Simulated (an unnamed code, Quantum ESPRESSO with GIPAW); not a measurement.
# Central line and first satellites of ⁶⁷Zn in a ZnO single crystal at 1.4 T

## Problem

In wurtzite ZnO each zinc atom has four oxygen neighbours, the nearest at 1.98 Å, in a tetrahedron that is slightly distorted along the hexagonal axis. The threefold symmetry of the site makes the electric field gradient axial, with its axis along $c$. Both zinc atoms of the cell have the same gradient tensor, so a single crystal gives one set of ⁶⁷Zn lines.

The crystal is set with $c$ at 25° to a field of 1.4 T. This is a low field for a nucleus with a small magnetic moment. A spectroscopist needs to know where to search for the lines, and whether the usual perturbation formulas can still be used to read a coupling constant from them.

| quantity | symbol | value | unit | origin |
| --- | --- | --- | --- | --- |
| largest principal value of the field gradient (axial site, η = 0) | $V_{zz}$ | 0.5183 | 10²¹ V/m² | computed [1] |
| quadrupole moment of ⁶⁷Zn | $Q$ | 0.122 | barn | tabulated nuclear quadrupole moment (Pyykkö's 2018 table) |
| nuclear spin of ⁶⁷Zn, 5/2 | $I$ | 2.5 | – | tabulated |
| g factor of ⁶⁷Zn | $g_N$ | 0.35019 | – | tabulated nuclear g factor |
| magnetic field | $B_0$ | 1.4 | T | chosen condition |
| angle between the gradient's axis and the field | $\theta$ | 25 | degrees | chosen condition |

[1] Computed: Quantum ESPRESSO with GIPAW, PBE, k mesh 12×12×7, field gradient with PAW reconstruction, scalar-relativistic, structure relaxed in this work, starting from the measured cell.

Constants: $h$ = 4.1357×10⁻¹⁵ eV s; $h$ = 6.6261×10⁻³⁴ J s; $\mu_N$ = 5.0508×10⁻²⁷ J/T; $\hbar$ = 1.0546×10⁻³⁴ J s.

The field gradient is computed, not measured. The atomic positions were relaxed with another plane-wave code, the unnamed code, starting from the measured cell, so they are not the equilibrium of the code that gave the gradient. The starting structure of one or more of the runs came from the Crystallography Open Database.

**(a)** How large are the quadrupole frequency and the Larmor frequency, and what is their ratio?

**(b)** How far apart are the two first satellites in first order?

**(c)** Where does the central transition lie once the second order is included?

**(d)** How close do these results come to an exact diagonalisation, and what limits their use for a real crystal?

## Solution

### The two frequencies

With $z$ along the field and $z'$ along the gradient's axis, the Hamiltonian is

$$\frac{H}{h}=-\nu_0 I_z+\frac{\nu_Q}{6}\left[3I_{z'}^2-I(I+1)\right],\qquad \nu_Q=\frac{3C_Q}{2I(2I-1)},\qquad C_Q=\frac{eQV_{zz}}{h}.$$

Chemical shielding is left out. With $h$ in eV s the elementary charge cancels, and with 1 barn = $10^{-28}$ m²

$$|C_Q|=\frac{0.122\times10^{-28}\times0.5183\times10^{21}}{4.1357\times10^{-15}}\ \text{Hz}=1.529\ \text{MHz}.$$

For $I=5/2$

$$\nu_Q=\frac{3\times1.529}{2\times2.5\times(2\times2.5-1)}\ \text{MHz}=0.2293\ \text{MHz},$$

where the half in the fifth figure is rounded down. The Larmor frequency of the bare nucleus is

$$\nu_0=\frac{|g_N|\mu_N B_0}{h}=\frac{0.35019\times5.0508\times10^{-27}\times1.4}{6.6261\times10^{-34}}\ \text{Hz}=3.7371\ \text{MHz}.$$

The expansion parameter is therefore

$$\frac{\nu_Q}{\nu_0}=\frac{0.2293}{3.7371}=0.0614.$$

### First order: the satellites

Inserting $I_{z'}=I_z\cos\theta+I_x\sin\theta$ splits the quadrupole term into parts that change $m$ by 0, ±1 and ±2. In units of frequency their matrix elements are

$$V_{m,m}=\frac{\nu_Q}{12}(3\cos^2\theta-1)\left[3m^2-I(I+1)\right],$$

$$V_{m-1,m}=\frac{\nu_Q}{4}\sin\theta\cos\theta\,(2m-1)\sqrt{I(I+1)-m(m-1)},$$

$$V_{m-2,m}=\frac{\nu_Q}{8}\sin^2\theta\sqrt{[I(I+1)-m(m-1)]\,[I(I+1)-(m-1)(m-2)]}.$$

First order keeps only the diagonal part. It moves the line $m\leftrightarrow m-1$ by $\nu_Q(m-\tfrac12)(3\cos^2\theta-1)/2$ in magnitude. The central line, $m=\tfrac12$, stays in place, and the first satellites move in opposite directions. Their separation is

$$\Delta\nu_{sat}=\nu_Q\,|3\cos^2\theta-1|.$$

With $\cos^2 25^\circ=0.8214$,

$$\Delta\nu_{sat}=0.2293\times|3\times0.8214-1|\ \text{MHz}=0.3357\ \text{MHz}.$$

The satellites thus lie about 0.17 MHz on either side of $\nu_0$, near 3.6 and 3.9 MHz.

### Second order: the central line

The off-diagonal parts couple levels whose Zeeman energies differ by $\nu_0$ or $2\nu_0$. For $m=\tfrac12$ the sum over these levels gives

$$E^{(2)}_{1/2}=\frac{\nu_Q^2}{\nu_0}\left[I(I+1)-\tfrac34\right]\left(\frac{\sin^2\theta\cos^2\theta}{4}-\frac{\sin^4\theta}{32}\right),$$

and $E^{(2)}_{-1/2}$ is its negative. The difference of the two is the shift of the line:

$$\Delta\nu_{CT}=-\frac{\nu_Q^2}{16\nu_0}\left[I(I+1)-\tfrac34\right](1-\cos^2\theta)(9\cos^2\theta-1).$$

It vanishes at $\theta=0$, as it must, because the quadrupole term then commutes with $I_z$. Here

$$\Delta\nu_{CT}=-\frac{0.2293^2}{16\times3.7371}\times8.000\times(1-0.8214)\times(9\times0.8214-1)\times10^3\ \text{kHz}=-8.032\ \text{kHz}.$$

Relative to the Larmor frequency this is

$$\delta_{CT}=\frac{-8.032\times10^3}{3.7371}\ \text{ppm}=-2150\ \text{ppm}$$

to three figures. For a nucleus without shielding, the central line thus lies 8.032 kHz below the Larmor frequency of 3.7371 MHz.

### Which orders are missing

Reversing the field and the sign of $m$ together leaves the levels unchanged, so $E_m(\nu_0)=E_{-m}(-\nu_0)$. The energy of order $n$ varies as $\nu_Q^n/\nu_0^{n-1}$. Odd orders are therefore even in $m$, and even orders are odd in $m$.

The third order thus drops out of the central line, whose next correction is of order $\nu_Q^4/\nu_0^3$. The second order moves both satellites by the same amount, of kilohertz size and not worked out here, and cancels in their separation. The first correction to the separation is of order $\nu_Q^3/\nu_0^2$. In both cases the relative error should be of the order of $(\nu_Q/\nu_0)^2$, about 0.4 %.

### Test against exact diagonalisation

The reference is found by adding $-\nu_0 m$ to the diagonal elements above and diagonalising the 6×6 matrix numerically. With the six levels in order of energy, the central line is the gap between the third and fourth, and the first satellites are the gaps on either side of it.

| step | symbol | value | unit |
| --- | --- | --- | --- |
| quadrupole coupling constant, magnitude | $∣C_Q∣$ | 1.529 | MHz |
| quadrupole frequency | $\nu_Q$ | 0.2293 | MHz |
| Larmor frequency of the bare nucleus (a spectrometer's reference line lies lower by the shielding of its standard) | $\nu_0$ | 3.7371 | MHz |
| cos²θ | $\cos^2\theta$ | 0.8214 | – |
| separation of the two first satellites, first order | $\Delta\nu_{sat}$ | 0.3357 | MHz |
| second-order shift of the central transition | $\Delta\nu_{CT}$ | −8.032 | kHz |
| the same in ppm | $\delta_{CT}$ | −2150 | ppm |
| expansion parameter | $\nu_Q/\nu_0$ | 0.0614 | – |

| quantity | estimate | reference | unit | estimate less reference |
| --- | --- | --- | --- | --- |
| shift of the central transition from ν₀ | −8.032 | −8.062 (a) | kHz | +0.030 (+0.4 %) |
| separation of the first satellites | 0.3357 | 0.3365 (a) | MHz | −8.0×10⁻⁴ (−0.2 %) |

(a) Exact diagonalisation of the 6×6 Zeeman-plus-quadrupole matrix with the same ν₀, ν_Q and θ.

Perturbation theory makes both quantities slightly too small in magnitude. Since the two calculations share $\nu_0$, $\nu_Q$ and $\theta$, the differences are the omitted higher orders, and they have the expected size. The expansion is good to better than half a per cent at 1.4 T. Its relative error falls as $1/B_0^2$, so halving the field would make it about four times larger.

### What limits the prediction for a real crystal

This agreement says nothing about the field gradient, which is the weakest input. In a nearly regular tetrahedron the gradient is a small remainder of large, nearly cancelling contributions, and a change of a hundredth of an ångström in one bond can alter it strongly. The full calculations show this plainly: relaxing the atoms within the measured cell makes the zinc gradient about five times larger. The satellite separation follows $V_{zz}$ linearly, while the central shift follows its square. A gradient 30 % larger, for example, would make the central shift about 70 % larger, and the expansion would still be good to better than one per cent.

The setting of the crystal also matters more than the missing orders. From the derivatives of the two formulas at 25°, one further degree of tilt increases the central shift by about 6 % and reduces the satellite separation by about 3 %.

Shielding lowers all lines alike. It is left out here, so the central line's absolute position cannot be read as a quadrupole effect until the shielding is known. The satellite separation is free of this difficulty.

### A neighbouring quantity

With the $c$ axis turned parallel to the field, the series ends at first order and the separation of the first satellites is exactly twice the quadrupole frequency at any field. Measuring it would test the product of the computed field gradient and the tabulated quadrupole moment, with no error from the expansion.

Wall times in the study that this comes from, which may hold more runs than are used here (ZnO, 4 atoms), on shared hosts:

| program | run | level | k-mesh | cutoff | hardware | runs | wall time |
| --- | --- | --- | --- | --- | --- | --- | --- |
| unnamed code | relaxation of atoms | PBE | 12×12×7 | 420 eV | 4 threads of AMD EPYC 9R45 (Zen 5) | 1 | 1.2 s |
| unnamed code | SCF and fields at the nuclei | PBE | 12×12×7 | 420 eV | 4 threads of AMD EPYC 9R45 (Zen 5) | 1 | 0.63 s |
| unnamed code | SCF and fields at the nuclei | PBE | 6×6×4 | 420 eV | 2 threads of Arm Neoverse V1 | 1 | 2 s |

Each time is that of one step. Some steps read the files of earlier runs, which need not all be listed here.

[This study's Quantum ESPRESSO runs used a patched development version (8.0dev).]
